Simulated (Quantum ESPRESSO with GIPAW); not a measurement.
# BaZnBO3F: reducing one 19F shielding tensor by hand

A GIPAW calculation (PBEsol, plane-wave PAW, Quantum ESPRESSO with GIPAW in a patched development version; no macroscopic shape term) gives this shielding tensor, in ppm and Cartesian axes, for one F site of BaZnBO3F (atom 3; bound to Zn2Ba3; site symmetry -6):

```
    213.41       -8.55        0.00
      8.55      213.41        0.00
      0.00        0.00      197.52
```

The cell is the P-6 form of a database entry, atoms relaxed, static and at 0 K, with no spin-orbit coupling beside its heavy atoms.

To turn shieldings into shifts, lines fitted to measured solids are used. 19F: δ = (90.6 − σ) / 1.258, zero at CFCl3, fitted to 14 measured values, from BaF2, BaLiF3, CdF2, InF3, K3YF6, KF, LiF, MgF2 and NaF and others, with a scatter of 7.1 ppm r.m.s. (CaF2 and ScF3 fall off this line, as semilocal functionals put their cations' empty d or f shells too low, and are left out), on σ without the shape term. Kinds of site that fitted badly were split off after the misses were seen, so the scatter is that of the points kept.

**Task.** Find the isotropic shielding, the principal values, span and skew, and the reduced anisotropy and asymmetry, and turn them into shifts.

1. The isotropic value is a third of the trace: (213.41 + 213.41 + 197.52) / 3 = 208.1 ppm.

2. Line positions depend to first order on the symmetric part alone, (σ + σᵀ)/2. The antisymmetric part, at most 8.6 ppm here, drops out. Less the isotropic value, the symmetric part is

```
      5.30        0.00        0.00
      0.00        5.30        0.00
      0.00        0.00      -10.59
```

3. For this traceless matrix D, let p = tr(D²)/6 = 28.05 and q = det(D)/2 = -148.6. With φ = arccos(q / p^(3/2)) / 3 = 60.00°, the eigenvalues are 2√p cos(φ + 120°·m): 5.3, 5.3 and -10.6. So σ11 = 197.5, σ22 = 213.4 and σ33 = 213.4 ppm.

4. Span Ω = σ33 − σ11 = 15.9 ppm. Skew κ = 3(σ_iso − σ22)/Ω = -1.00.

5. In the Haeberlen order, zz is the value farthest from σ_iso (197.5), yy the nearest (213.4). The reduced anisotropy is σ_zz − σ_iso = -10.6 ppm and η = (σ_yy − σ_xx)/(σ_zz − σ_iso) = 0.00. η = 0 and κ = ±1 follow from the axis through the site.

6. On the shift scale δ = (90.6 − σ) / 1.258: δ_iso = -93.5 ppm, δ11 = -85.1, δ22 = -97.7, δ33 = -97.7 ppm. From the shielding alone, a static powder pattern of a rigid site has its edges at δ11 and δ33 and its peak at δ22; dipolar couplings among these abundant spins would blur it. The line's scatter, 7.1 ppm, is the least error to expect on δ_iso. The slope was fitted to isotropic values, so its use on principal values is an assumption.

Wall times in the study that this comes from, which may hold more runs than are used here (PBEsol, BaZnBO3F, 7 atoms, k-mesh 4×4×4, cutoff 55 Ry), all on 4 MPI ranks of Arm Neoverse V1, shared host:

| program | run | wall time |
| --- | --- | --- |
| Quantum ESPRESSO's pw.x | SCF | 58 s |
| Quantum ESPRESSO's gipaw.x | NMR shieldings | 4.2 min |

Each time is that of one step. Some steps read the files of earlier runs, which need not all be listed here.

[Banner, clock, file and message-heading lines were taken out of the pw.x and gipaw.x logs.]

[Logs are printed without paths, hosts, clocks, repeated set-up lines and the standing remarks that a program may print on its own settings, such as how far it seeks lower states.]

[Hosts, paths, dates, database ids (printed as entryN), source tags and the programs' standing remarks are cut or masked in the printed files.]

[This study's Quantum ESPRESSO runs used a patched development version (8.0dev).]
